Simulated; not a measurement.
# Ga2O3 (R-3c):Ga_i (6-fold void), thermodynamic levels from a 80-atom cell

Aim: at which Fermi levels does Ga_i (6-fold void) in Ga2O3 (R-3c) change its charge? The model is a cell of 80 host atoms with 1 Ga put in.

Calculated with an electronic-structure code; place-levels on PBEsol runs: charge-transition levels and formation energies with image-charge correction and potential alignment at the atomic sites; PAW set soft_1.

Report form: the programs' logs are mostly left out.

## 1. Set-up

The cell holds 81 atoms: 33 Ga and 48 O. Cell: a = 10.665 Å, b = 10.665 Å, c = 10.665 Å, α = 55.9°, β = 55.9°, γ = 55.9°. It derives from Ga2O3 (space group R-3c). Nearest the centre at fractional (0.011, 0.009, 0.480): Ga81 at 0.00 Å, Ga61 at 1.95 Å, Ga13 at 1.95 Å, O49 at 1.95 Å, O6 at 1.95 Å, O55 at 2.08 Å, O28 at 2.08 Å, O80 at 2.21 Å.

Coordinates:

Known beforehand: the electronic dielectric constant, (4.48, 4.48, 4.34), and the static one, (13.08, 13.08, 18.82), from a response run on this crystal (DFPT, PBEsol) at that run's own cell.

The cell's shortest repeat is 10.0 Å.

## 2. Charge states

Levels follow from differences of total energies between charge states, each relaxed by itself.

Each atom starts 0.05 Å or so off its site in a random direction. Forces are taken at one point at (¼, ¼, ¼). The cell holds 1 electron fewer than the neutral one, with a uniform background that keeps it neutral on the whole.

The sampling was tested on the host first: at the k-points planned (1x1x1 shifted 0.25 0.25 0.25) its energy lies 0.008 eV an atom from the dense-mesh value, under the bound of 0.02 eV set for this test; that bounds the host's error, not the defect's.

One state's input; the others differ in charge, spin, start and seed, and in occupations where the table says so.

Contents of qp1.relax/input.yaml:

```yaml
crystal:
  lattice:
    - [2.50051634, 1.4436738, 4.48291352]
    - [-2.50051634, 1.4436738, 4.48291352]
    - [0.0, -2.88734754, 4.48291354]
  atoms:
    - { symbol: Ga, position: [0.85572467, 0.85572467, 0.85572467] }
    - { symbol: Ga, position: [0.64427533, 0.64427533, 0.64427533] }
    - { symbol: Ga, position: [0.14427533, 0.14427533, 0.14427533] }
    - { symbol: Ga, position: [0.35572467, 0.35572467, 0.35572467] }
    - { symbol: O, position: [0.75, 0.4472156, 0.0527844] }
    - { symbol: O, position: [0.4472156, 0.0527844, 0.75] }
    - { symbol: O, position: [0.0527844, 0.75, 0.4472156] }
    - { symbol: O, position: [0.25, 0.5527844, 0.9472156] }
    - { symbol: O, position: [0.9472156, 0.25, 0.5527844] }
    - { symbol: O, position: [0.5527844, 0.9472156, 0.25] }
  supercell: [2, 2, 2]
  defects:
    - { interstitial: { symbol: Ga, position: [0.011448, 0.008816, 0.479736] } }
total_charge: 1
basis:
  ecutwfc: 420
  xc_grid: 2
hamiltonian:
  xc: pbesol
  pseudopotentials: { kind: paw, paw: { folder: soft_1 }, xc_functional: pbe }
kpoints:
  mp_grid: { grid: [1, 1, 1], shift: [0.25, 0.25, 0.25] }
scf:
  occupations: { method: fixed }
  max_iter: 80
output:
  forces: true
  charged_corrections:
    epsilon: [4.48, 4.48, 4.34]
    static_epsilon: [13.08, 13.08, 18.82]
relax:
  f_tol: 0.02
  max_steps: 80
  random_displacement: { amplitude: 0.05, seed: 8527 }
checkpoint:
  write: "../qp1.relax.run"
  compress: false
  write_wavefunctions: true
  write_every: 100000
```

Started as:

```bash
> dft run input.yaml --threads 4 --pin off --max-ram 15073MiB --backend cpu --events-out ev --progress --plain --runs-dir out
```

Defect states can disperse in a cell of this size, so the energy is taken again at a 2×2×2 shifted mesh, on the relaxed structure.

The run of this state that the levels use, under PBEsol:

Contents of qp1.point/input.yaml:

```yaml
crystal:
  checkpoint: "../qp1.relax.run"
  host: checkpoint
total_charge: 1
basis:
  ecutwfc: 420
  xc_grid: 2
hamiltonian:
  xc: pbesol
  pseudopotentials: { kind: paw, paw: { folder: soft_1 }, xc_functional: pbe }
kpoints:
  mp_grid: { grid: [2, 2, 2], shift: [0.5, 0.5, 0.5] }
scf:
  occupations: { method: fermi_dirac, width: 0.01 }
  max_iter: 80
output:
  forces: true
  eigenvalues: true
  charged_corrections:
    epsilon: [4.48, 4.48, 4.34]
    static_epsilon: [13.08, 13.08, 18.82]
    defect_position: [0.011448, 0.008816, 0.479736]
  eigenstates: { localisation: true }
  populations: true
  band_densities: [{ bands: [v1, v1] }, { bands: [c1, c1] }]
  write_density: true
  write_potential: true
  volumetric_format: npy
  elf: true
checkpoint:
  read: "../qp1.relax.run"
  write: "../qp1.point.run"
  compress: false
  write_wavefunctions: false
  write_every: 100000
```

Relaxations under PBEsol at one point at (¼, ¼, ¼); times on 4 threads of Arm Neoverse V1, shared host:

```csv
charge,moment (μB),occupations,outcome,steps,largest displacement against the far atoms (Å),time
0,1,fixed,converged,10,0.51,7.1 min
+1,0,fixed,converged,6,0.49,2.2 min
+2,1,fixed,converged,6,0.49,4.4 min
+3,0,fixed,converged,6,0.48,2.2 min
```

Single points under PBEsol at a 2×2×2 shifted mesh; times on 4 threads of Arm Neoverse V1, shared host:

```csv
charge,moment (μB),occupations,outcome,time
0,1,fermi-dirac,converged,5.6 min
+1,0,fermi-dirac,converged,2.6 min
+2,1,fermi-dirac,converged,6.4 min
+3,0,fermi-dirac,converged,2.4 min
```

Distances (Å) from Ga81 to the nearest atoms after relaxation with PBEsol:

```csv
charge,moment (μB),1.,2.,3.,4.,5.,6.
0,1,O 2.04,O 2.04,O 2.04,O 2.13,O 2.13,O 2.13
+1,0,O 1.97,O 1.97,O 1.97,O 1.97,O 1.97,O 1.97
+2,1,O 1.97,O 1.97,O 1.97,O 1.97,O 1.97,O 1.97
+3,0,O 1.97,O 1.97,O 1.97,O 1.97,O 1.97,O 1.97
```

## 3. Levels against the band edges, PBEsol

A charged cell interacts with its images and the background, and its potential has another zero than the host's. place-levels removes the first by a point-charge model, screened by the static dielectric constant since the ions have relaxed around the charge, and the second by comparing potentials at atoms far from the defect.

The host is a run of the defect-free crystal in the same cutoffs, grids and k-points, so that basis and sampling errors cancel in part in the differences. The host is run in a cell of 10 atoms on a matching mesh. Its band edges are searched through the zone by a band path, so the gap is smaller than, or equal to, that on the mesh. Chemical potentials are energies per atom of Ga (alpha-Ga (Cmce)), run with the same functional and cutoff.

Contents of levels.point.yaml:

```yaml
host:
  run: host.point.run
states: [q0_M1.point.run, qp1.point.run, qp2_M1.point.run, qp3.point.run]
geometry_from:
  q0_M1.point.run: q0_M1.relax.run
  qp1.point.run: qp1.relax.run
  qp2_M1.point.run: qp2_M1.relax.run
  qp3.point.run: qp3.relax.run
  host.point.run: host.relax.run
chemical_potentials:
  Ga:
    energy: -3743.205341
    dataset: <sha256 of the dataset>
epsilon: [4.48, 4.48, 4.34]
static_epsilon: [13.08, 13.08, 18.82]
vertical:
  - { from: qp1.point.run, to: qp1.point_neutral.run }
  - { from: qp2_M1.point.run, to: qp2_M1.point_neutral.run }
  - { from: qp3.point.run, to: qp3.point_neutral.run }
```

Started as:

```bash
> dft place-levels levels.point.yaml -- --threads 4 --pin off --max-ram 15073MiB
```

Wall time 0.55 s (4 threads of Arm Neoverse V1, shared host).

Under PBEsol the gap is 2.70 eV, (+3/+2) 2.71 (outside the gap) (with band filling), (+2/+1) 2.70 (with band filling), (+1/0) 3.55 (outside the gap) (with band filling) eV.

Levels between the charges placed, in eV above the valence top:

```csv
,gap (eV),(+3/+2),(+2/+1),(+1/0)
PBEsol,2.70,2.71,2.70,3.55
```

Corrections by state:

```csv
charge,moment (μB),image terms and alignment (eV),band filling (eV),ε used,"over the lowest of its charge, as the program ranks them, band filling apart (eV)"
+3,0.0,2.065,-,"principal values (13.08, 13.08, 18.82)",0.000
+2,1.0,1.165,-0.499,"principal values (13.08, 13.08, 18.82)",0.000
+1,0.0,0.476,-1.229,"principal values (13.08, 13.08, 18.82)",0.000
0,1.0,0.000,-1.696,-,0.000
```

The charged structures listed were also run neutral, and place-levels reads from each pair, by the potential or the spins, how wide the charge is by which they differ; that can be the carrier of either run.

```csv
charge,rms radius (Å),spread where it is widest against the cell (Å),wide from (Å),reading
+3,5.6,3.22,1.43,wide
+2,5.8,3.32,1.43,wide
+1,6.4,3.68,1.43,wide
```

The neutral runs of these pairs need not share the spin of the lowest neutral state, and very wide values only mean spread over the cell.

From the program's caveats on the states, each cut to its opening words:

- charge +3: it parts from the run at its places by a charge that spreads by about 3.2 Å along one vector (1.4 Å or more is wide), by its potential at epsilon [4.48, 4.48, [...]
- charge +3: its sublattices stand up to 0.0181 Å off the host's, which by the two runs' forces adds about -0.01 eV to its energy against the host's, and moves the band [...]
- charge +3, +1: its displacements don't fall off away from the defect: farther atoms stand 0.038 Å off the host's places
- charge +2 (1 μB): it parts from the run at its places by a charge that spreads by about 3.3 Å along one vector (1.4 Å or more is wide), by its potential at epsilon [4.48, 4.48, [...]
- charge +2 (1 μB): a band-filling correction moves a carrier to the host's band edge, which changes its energy by -0.499 eV
- charge +2 (1 μB): its sublattices stand up to 0.0201 Å off the host's, which by the two runs' forces adds about -0.01 eV to its energy against the host's, and moves the band [...]
- charge +2 (1 μB): its displacements don't fall off away from the defect: farther atoms stand 0.039 Å off the host's places
- charge +2 (1 μB): its moments are held at its close (magnetization.spin_locking), by a field of 0.515 eV a Bohr magneton, and its energy and levels are of the state that this [...]
- charge +1: it parts from the run at its places by a charge that spreads by about 3.7 Å along one vector (1.4 Å or more is wide), by its potential at epsilon [4.48, 4.48, [...]
- charge +1: a band-filling correction moves a carrier to the host's band edge, which changes its energy by -1.229 eV
- charge +1: its sublattices stand up to 0.0223 Å off the host's, which by the two runs' forces adds about -0.01 eV to its energy against the host's, and moves the band [...]
- charge 0 (1 μB): a band-filling correction moves a carrier to the host's band edge, which changes its energy by -1.696 eV
- charge 0 (1 μB): its displacements don't fall off away from the defect: farther atoms stand 0.027 Å off the host's places
- charge 0 (1 μB): its moments are held at its close (magnetization.spin_locking), by a field of 0.161 eV a Bohr magneton, and its energy and levels are of the state that this [...]

The host's formation energy from the elements is -1.922 eV per atom; it sets how far the chemical potentials can move.

Formation energies (eV), Ga-rich (Δμ(Ga) = 0.00 eV, Δμ(O) = -3.20 eV):

```csv
charge,Fermi level at the valence top,at the conduction bottom
+3,-3.95,4.14
+2,-1.25,4.15
+1,1.45,4.15
0,5.00,5.00
```

Formation energies (eV), O-rich (Δμ(O) = 0.00 eV, Δμ(Ga) = -4.81 eV):

```csv
charge,Fermi level at the valence top,at the conduction bottom
+3,0.85,8.95
+2,3.56,8.96
+1,6.26,8.96
0,9.81,9.81
```

## 4. Effect of the sampling

The relaxations' own energies give the levels at their sampling, for comparison.

Contents of levels.relax_mesh.yaml:

```yaml
host:
  run: host.relax.run
states: [q0_M1.relax.run, qp1.relax.run, qp2_M1.relax.run, qp3.relax.run]
chemical_potentials:
  Ga:
    energy: -3743.205341
    dataset: <sha256 of the dataset>
```

Started as:

```bash
> dft place-levels levels.relax_mesh.yaml -- --threads 4 --pin off --max-ram 15073MiB
```

It took 0.16 s on 4 threads.

Levels between neighbouring charges, in eV above the valence top:

```csv
,gap (eV),(+3/+2),(+2/+1),(+1/0)
"one point at (¼, ¼, ¼)",2.69,2.41,2.62,3.59
a 2×2×2 shifted mesh,2.70,2.71,2.70,3.55
```

Going from one point at (¼, ¼, ¼) to a 2×2×2 shifted mesh moves formation energies against the elements by up to 0.36 eV; band-filling terms, which differ between samplings, are in these energies.

## 5. Placing the levels, r2SCAN

r2SCAN on the same structure is run to see how far the result rests on the functional, though not on the errors that semilocal functionals share; the sampling changes too, to one point at (¼, ¼, ¼), so differences hold both changes.

Contents of qp1.r2scan/input.yaml:

```yaml
crystal:
  checkpoint: "../qp1.relax.run"
  host: checkpoint
total_charge: 1
basis:
  ecutwfc: 500
  xc_grid: 2
hamiltonian:
  xc: r2scan
  pseudopotentials: { kind: paw, paw: { folder: soft_1 } }
kpoints:
  mp_grid: { grid: [1, 1, 1], shift: [0.25, 0.25, 0.25] }
scf:
  occupations: { method: fermi_dirac, width: 0.01 }
  max_iter: 80
output:
  forces: true
  eigenvalues: true
  charged_corrections:
    epsilon: [4.48, 4.48, 4.34]
    static_epsilon: [13.08, 13.08, 18.82]
    defect_position: [0.011448, 0.008816, 0.479736]
checkpoint:
  write: "../qp1.r2scan.run"
  compress: false
  write_wavefunctions: false
  write_every: 100000
```

Run time: 62 s. Hardware: 4 threads; peak memory 2.6 GiB; 4 min of CPU time.

Contents of levels.r2scan.yaml:

```yaml
host:
  run: host.r2scan.run
states: [q0_M1.r2scan.run, qp1.r2scan.run, qp2_M1.r2scan.run, qp3.r2scan.run]
geometry_from:
  q0_M1.r2scan.run: q0_M1.relax.run
  qp1.r2scan.run: qp1.relax.run
  qp2_M1.r2scan.run: qp2_M1.relax.run
  qp3.r2scan.run: qp3.relax.run
  host.r2scan.run: host.relax.run
chemical_potentials:
  Ga:
    energy: -3790.270342
    dataset: <sha256 of the dataset>
```

Started as:

```bash
> dft place-levels levels.r2scan.yaml -- --threads 4 --pin off --max-ram 15073MiB
```

It took 0.28 s on 4 threads.

Under r2SCAN the gap is 3.47 eV, (+3/+2) 3.13, (+2/+1) 3.35, (+1/0) 4.15 (outside the gap) (with band filling) eV.

## 6. Side by side

Levels between neighbouring charges, in eV above each run's own valence top:

```csv
,gap (eV),(+3/+2),(+2/+1),(+1/0),CPU time a state at this stage (restarts are quicker than cold starts)
"PBEsol, 2×2×2 shifted mesh",2.70,2.71,2.70,3.55,16 min
"r2SCAN on PBEsol structures, (¼, ¼, ¼)",3.47,3.13,3.35,4.15,7 min
```

## 7. Results

* gap of the host: 2.70 eV (PBEsol)
* level (plus 3/plus 2): 2.71 eV above the valence top, past the conduction bottom, not a change between lowest states (3.20 eV above the valence top without the band-filling term)
* level (plus 2/plus 1): 2.70 eV above the valence top, at the conduction bottom, not a change between lowest states (3.43 eV above the valence top without the band-filling term)
* level (plus 1/0): 3.55 eV above the valence top, past the conduction bottom (4.02 eV above the valence top without the band-filling term)
* lowest of the charges placed, just above the valence top (0.02 eV): +3
* lowest of the charges placed, just below the conduction bottom (0.02 eV): +3
* lowest formation energy at mid-gap of the charges run, Ga-rich: 0.10 eV
* lowest formation energy at mid-gap of the charges run, O-rich: 4.90 eV

In words: Of the charges placed (0, +1, +2 and +3), +3 is the lowest from 0.02 eV above the valence top to 0.02 eV below the conduction bottom, a gap of 2.70 eV. Charges above +3 and below 0 were not placed, so these runs say nothing of levels that involve them. States placed: +3 at 0 μB; +2 at 1 μB; +1 at 0 μB; 0 at 1 μB. Other spin states or structures, where not listed, weren't placed. The program finds carriers beyond a band edge of the host and adds a band-filling term at charge 0 (-1.70 eV), +1 (-1.23 eV) and +2 (-0.50 eV); steps to such a charge show no bound level, and a defect level inside a band would be read the same way. Corrections reach 2.1 eV, so the cell is small for these charges and their levels are rough. Going from one point at (¼, ¼, ¼) to a 2×2×2 shifted mesh moves formation energies against the elements by up to 0.36 eV; band-filling terms, which differ between samplings, are in these energies. What this leaves open: PBEsol makes the gap too small and tends to spread out bound carriers; where a gas molecule sets a chemical potential or the host's formation energy, its binding is uncorrected; force components of up to 0.69 eV/Å remain in a run at the final settings.

[Logs are printed without paths, hosts, clocks, repeated set-up lines and the standing remarks that a program may print on its own settings, such as how far it seeks lower states.]

[Hosts, paths, dates, database ids (printed as entryN), source tags and the programs' standing remarks are cut or masked in the printed files.]

[Where a table of states has a column of steps, it counts the stored structures, which are thinned; the runs took as many ionic steps or more.]

[A defect's name tells the site on which it was built; relaxed atoms can leave that site.]

[For some hosts the program warned that the k-mesh of the response run may be too coarse for force constants and the static dielectric constant; such warnings are not shown here.]
